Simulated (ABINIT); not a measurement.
# Quasiparticle gap of LiTaO3 (R3c) in ABINIT, part 3 of 3

Wanted: ground state, empty states, screening and self-energy for LiTaO3 (R3c).

ABINIT 10.8.3; LDA and many-body steps on it, plane waves. Known limits of the many-body steps: not at the basis limit; no spin-orbit coupling; coarse k mesh.

So far. Step 4 (Empty states on the mesh, 2×2×2 mesh, 114 bands): On this mesh the gap is 3.817 eV. Step 5 (Screening, 2×2×2 mesh, 104 bands, screening to 106.1 eV): Local fields lower ε∞ by 7 %. On a Γ-centred mesh this coarse the value itself is usually too large, while a short band sum pulls it down.

## 6. Self-energy, 2×2×2 mesh, 104 bands, screening to 106.1 eV

The self-energy is evaluated for the states that the input lists, and the levels follow from it, in one-shot runs by the linearised quasiparticle equation.

This step: G0W0 on LDA, plane waves, norm-conserving pseudopotentials.

run.abi

```
acell 3*1.0 Angstrom
rprim 
  2.576999999999 1.487831643701 4.594333333300
  -2.576999999999 1.487831643701 4.594333333300
  -0.000000000000 -2.975663287402 4.594333333300
ntypat 3
znucl 3 73 8
natom 10
typat 1 1 2 2 3 3 3 3 3 3
xred 
  0.280800000000 0.280800000000 0.280800000000
  0.780800000000 0.780800000000 0.780800000000
  0.000900000000 0.000900000000 0.000900000000
  0.500900000000 0.500900000000 0.500900000000
  0.119270000000 0.363700000000 0.726430000000
  0.726430000000 0.119270000000 0.363700000000
  0.363700000000 0.726430000000 0.119270000000
  0.226430000000 0.863700000000 0.619270000000
  0.863700000000 0.619270000000 0.226430000000
  0.619270000000 0.226430000000 0.863700000000
pp_dirpath "pseudos"
pseudos "Li.upf, Ta.upf, O.upf"
ecut 36
ngkpt 2 2 2
nshiftk 1
shiftk 0 0 0
kptopt 1
chksymbreak 0
istwfk *1
occopt 1
irdwfk 1
optdriver 4
nband 104
gwcalctyp 0
ecutsigx 36
symsigma 1
nkptgw 1
kptgw 
  0.0000000000 0.0000000000 0.0000000000
bdgw 
  33 36
ecuteps 3.9
irdscr 1
ppmodel 1
indata_prefix "in"
outdata_prefix "out"
tmpdata_prefix "tmp"
```

On the command line:

```bash
$ OMP_NUM_THREADS=1 mpirun -n 4 abinit run.abi > log
```

Numbers of over 12 decimals in the logs are rounded to 6 here.

Log:

```text
.Version 10.8.3 of ABINIT. v10.8.2 released Aug 2026.

 Symmetries : space group R3 c (#161); Bravais hR (rhombohedral)
[... echo of the input left out ...]
== DATASET  1 ==================================================================
-   mpi_nproc: 4, omp_nthreads: 1 (-1 if OMP is not activated)

--- !DatasetInfo
iteration_state: {dtset: 1, }
dimensions: {natom: 10, nkpt: 4, mband: 104, nsppol: 1, nspinor: 1, nspden: 1, mpw: 7372, }
cutoff_energies: {ecut:  36.0, pawecutdg:  -1.0, }
electrons: {nelect:   6.80000000E+01, charge:   0.00000000E+00, occopt:   1.00000000E+00, tsmear:   1.00000000E-02, }

 SIGMA: Calculation of the GW corrections

 Based on a program developped by R.W. Godby, V. Olevano, G. Onida, and L. Reining.
 Incorporated in ABINIT by V. Olevano, G.-M. Rignanese, and M. Torrent.
.Using double precision arithmetic ; gwpc =  8

[... cell and pseudopotentials left out ...]
--------------------------------------------------------------------------------

 ==== K-mesh for the wavefunctions ====
 Number of points in the irreducible wedge :     4
[... list of points left out ...]
 Together with  6 symmetry operations and time-reversal symmetry
 yields     8 points in the full Brillouin Zone.

 ==== Q-mesh for screening function ====
 Number of points in the irreducible wedge :     4
[... list of points left out ...]
 Together with  6 symmetry operations and time-reversal symmetry
 yields     8 points in the full Brillouin Zone.

 vcoul_init : cutoff-mode = AUXILIARY_FUNCTION
 q-points for optical limit:   1
     1)      0.000010    0.000020    0.000030
 setmesh: FFT mesh size selected  =    60x   60x   60
          total number of points  =       216000

 Number of electrons calculated from density =   68.0000; Expected =   68.0000
 average of density, n =  0.095339
 r_s =    1.3579
 omega_plasma =   29.7845 [eV]

 === KS Band Gaps ===
  >>>> For spin  1
   Minimum direct gap =   3.8169 [eV], located at k-point      :   0.0000  0.0000  0.0000
   Fundamental gap    =   3.8169 [eV], Top of valence bands at :   0.0000  0.0000  0.0000
                                       Bottom of conduction at :   0.0000  0.0000  0.0000
 SIGMA fundamental parameters:
 PLASMON POLE MODEL  1
 number of plane-waves for SigmaX                 7325
 number of plane-waves for SigmaC and W            277
 number of plane-waves for wavefunctions          7325
 number of bands                                   104
 number of independent spin polarizations            1
 number of spinorial components                      1
 number of k-points in IBZ                           4
 number of q-points in IBZ                           4
 number of symmetry operations                       6
 number of k-points in BZ                            8
 number of q-points in BZ                            8
 number of frequencies for dSigma/dE                 9
 frequency step for dSigma/dE [eV]                0.25
 number of omega for Sigma on real axis              0
 max omega for Sigma on real axis  [eV]           0.00
 zcut for avoiding poles [eV]                     0.10

 EPSILON^-1 parameters (SCR file):
 dimension of the eps^-1 matrix on file            277
 dimension of the eps^-1 matrix used               277
 number of plane-waves for wavefunctions          7325
 number of bands                                   104
 number of q-points in IBZ                           4
 number of frequencies                               2
 number of real frequencies                          1
 number of imag frequencies                          1

 matrix elements of self-energy operator (all in [eV])

 Perturbative Calculation

--- !SelfEnergy_ee
iteration_state: {dtset: 1, }
kpoint     : [   0.000,    0.000,    0.000, ]
spin       : 1
KS_gap     :    3.817
QP_gap     :    5.889
Delta_QP_KS:    2.072
data: !SigmaeeData |
     Band     E0 <VxcDFT>   SigX SigC(E0)      Z dSigC/dE  Sig(E)    E-E0       E
       33   3.889 -19.702 -24.396   4.918   0.785  -0.274 -19.526   0.176   4.065
       34   3.889 -19.702 -24.396   4.918   0.785  -0.274 -19.526   0.176   4.065
       35   7.706 -15.956  -9.774  -3.485   0.834  -0.199 -13.708   2.248   9.954
       36   7.706 -15.956  -9.774  -3.485   0.834  -0.199 -13.708   2.248   9.954

== END DATASET(S) ==============================================================
================================================================================

 -outvars: echo values of variables after computation  --------
           etotal      0.0000000000E+00
            nband         104
             nkpt           4
          spgroup         161
 [... the other variables as echoed above ...]

 Calculation completed.
```

Elapsed: 5.6 s, on 4 MPI ranks of Arm Neoverse V1, shared host; peak memory 0.84 GiB.

This step gave:

```yaml
g0w0_gap_on_the_points_computed: 5.889 eV
starting_gap_on_the_mesh: 3.817 eV
k_of_the_valence_top: 0, 0, 0
k_of_the_conduction_bottom: 0, 0, 0
z_at_the_valence_top: 0.785
z_at_the_conduction_bottom: 0.834
least_direct_g0w0_gap_on_the_computed_points: 5.889 eV
```

The gap on the mesh goes from 3.82 eV to 5.89 eV, a correction of +2.07 eV. The start differs from the 3.80 eV found before because the two sample other k points.

Limits: finite bands, cutoff and mesh; no spin-orbit coupling; coarse k mesh. v1 is the top filled band, c1 the lowest empty one. The levels before and after the correction (eV, zero at the valence-band top of each column):

```
           conduction bottom  valence top
Kohn-Sham               3.82         0.00
     G0W0               5.89         0.00
```

```
             level  energy (eV)
Kohn-Sham  Γ v2-v1        0.000
Kohn-Sham  Γ c1-c2        3.817
     G0W0  Γ v2-v1        0.000
     G0W0  Γ c1-c2        5.889
```

## 7. Where the time went

Times are wall times on 4 MPI ranks of Arm Neoverse V1, shared host, good to a factor of about two.

```
                          step     time  share  memory (GiB)
                  ground state  3.3 min   55 %          0.59
bands along the symmetry lines     80 s   22 %          0.47
      empty states on the mesh     38 s   10 %          0.41
                     screening     41 s   11 %           1.7
                   self-energy    5.6 s    2 %          0.84
```

## 8. Results

```
LDA gap                              : 3.80 eV, indirect (only 21 meV under the direct gap)
G0W0 gap on the mesh                 : 5.89 eV
G0W0 gap over the zone (rigid shift) : 5.87 eV
GW settings                          : 2×2×2 mesh, 104 bands, screening to 106.1 eV, Godby-Needs plasmon pole
known limits                         : not at the basis limit; no spin-orbit coupling; coarse k mesh
```

**Reading.** G0W0 moves the gap on the mesh from 3.82 eV to 5.89 eV (+2.07 eV), with Z of 0.79 and 0.83 at the edges. The mesh misses the band edges by 0.02 eV in all; a rigid shift gives 5.87 eV for the zone. Local fields lower the RPA ε∞ on this mesh from 5.67 to 5.26; a Γ-centred mesh this coarse tends to raise both, most where the direct gap is narrow, while a short band sum lowers them. Only 1 of the mesh's irreducible points was corrected, so a valley elsewhere could overtake. The dearest step here is «ground state». Bands and cutoff are finite, so the gap is not at the basis limit. The miss can reach some tenths of an eV and take either sign; the mesh is an error of its own. In the G0W0 run levels were corrected at 1 k point alone, so a gap called «on the mesh» is the least over those, and an edge elsewhere would be missed. The 2×2×2 mesh is coarse for this cell, which bears on the long-range parts of exchange and screening. The many-body steps are scalar-relativistic: spin-orbit coupling is not in them.

[Paths, hosts, dates, memory and timing lines, banners, echoed tables and standing remarks are left out of the program output.]

[Logs are printed without paths, hosts, clocks, repeated set-up lines and the standing remarks that a program may print on its own settings, such as how far it seeks lower states.]

[Runs of the session that timed out or met a known fault of the program may be left out.]

[Hosts, paths, dates, database ids (printed as entryN), source tags and the programs' standing remarks are cut or masked in the printed files.]

[G0W0 gaps are taken among the corrected bands and points alone; a level outside them can change the order at an edge.]

[Where the unnamed code stands beside ABINIT at settings called matched, ABINIT's density can come from a denser mesh and the files from another edition; pairs whose starting gaps differed by over 0.03 eV were left out, so agreement reads better than it is.]
